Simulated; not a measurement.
Consider RbMnF3 (Pm-3m), space group Pm-3m.

```xyz
10
Lattice="4.2082 4.2082 0.0000 4.2082 0.0000 4.2082 4.2082 0.0000 -4.2082" Properties=species:S:1:pos:R:3 pbc="T T T"
Rb    0.0000    0.0000    0.0000
Rb    4.2082    0.0000    0.0000
Mn    6.3123    2.1041   -2.1041
Mn    6.3123    2.1041    2.1041
F     2.1041    0.0000    2.1041
F     2.1041    0.0000   -2.1041
F     2.1041    2.1041    0.0000
F     6.3123    2.1041    0.0000
F     4.2082    2.1041   -2.1041
F     4.2082    2.1041    2.1041
```

Computed with an electronic-structure code: DFT PBEsol, scalar-relativistic, plane waves, PAW; PAW set soft_1. Run with cutoff 420 eV, 8×8×8 k-mesh, Gaussian occupations, smearing width 0.02 eV, collinear spin, PAW set soft 1, starting moments 0 0 4.51 -4.51 0 0 0 0 0 0 μB. The run is spin-polarised. The magnetic order is imposed (antiferromagnetic, q = (0.5, 0.5, 0.5), in the reciprocal basis of the primitive cell) and the runs use its cell of 10 atoms, a multiple of the chemical cell, so that Γ here also holds zone-boundary modes of the chemical cell; it can lower the symmetry of the database entry. The magnetic state is the one that the run reached from its starting moments; a lower one was not ruled out. In this run the field response is not settled by the k meshes in reach, so its dielectric tensor, Born charges and longitudinal modes are rough. The PAW files were made for PBE and serve the other functionals too.

**Question.** What does the calculation give for the Born charge (rows field, columns displacement)?

Neutrality makes the Born charges add up to zero. The most electronegative element, F, alone carries negative charge. Symmetry leaves 3 kinds of site among the 10 atoms, and equivalent atoms share their principal values. Mean Born charge (rows field, columns displacement): Rb1 1.27, Mn3 2.48, F5 -1.25 e.

Born charge (rows field, columns displacement) (e), principal values of the symmetric part by kind of site:

```
atom  atoms with these values    low  middle   high   mean
 Rb1                        2   1.27    1.27   1.27   1.27
 Mn3                        2   2.48    2.48   2.48   2.48
  F5                        6  -1.91   -0.92  -0.92  -1.25
```

In full for Rb1:

```
1.27 0.00 0.00
0.00 1.27 0.00
0.00 0.00 1.27
```

Cost of the run (DFPT phonons, PBEsol, spin-polarised, RbMnF3, 10 atoms, k-mesh 8×8×8, cutoff 420 eV): 32 min of wall time on 4 threads of Arm Neoverse V1, shared host.

[Logs are printed without paths, hosts, clocks, repeated set-up lines and the standing remarks that a program may print on its own settings, such as how far it seeks lower states.]

[Hosts, paths, dates, database ids (printed as entryN), source tags and the programs' standing remarks are cut or masked in the printed files.]
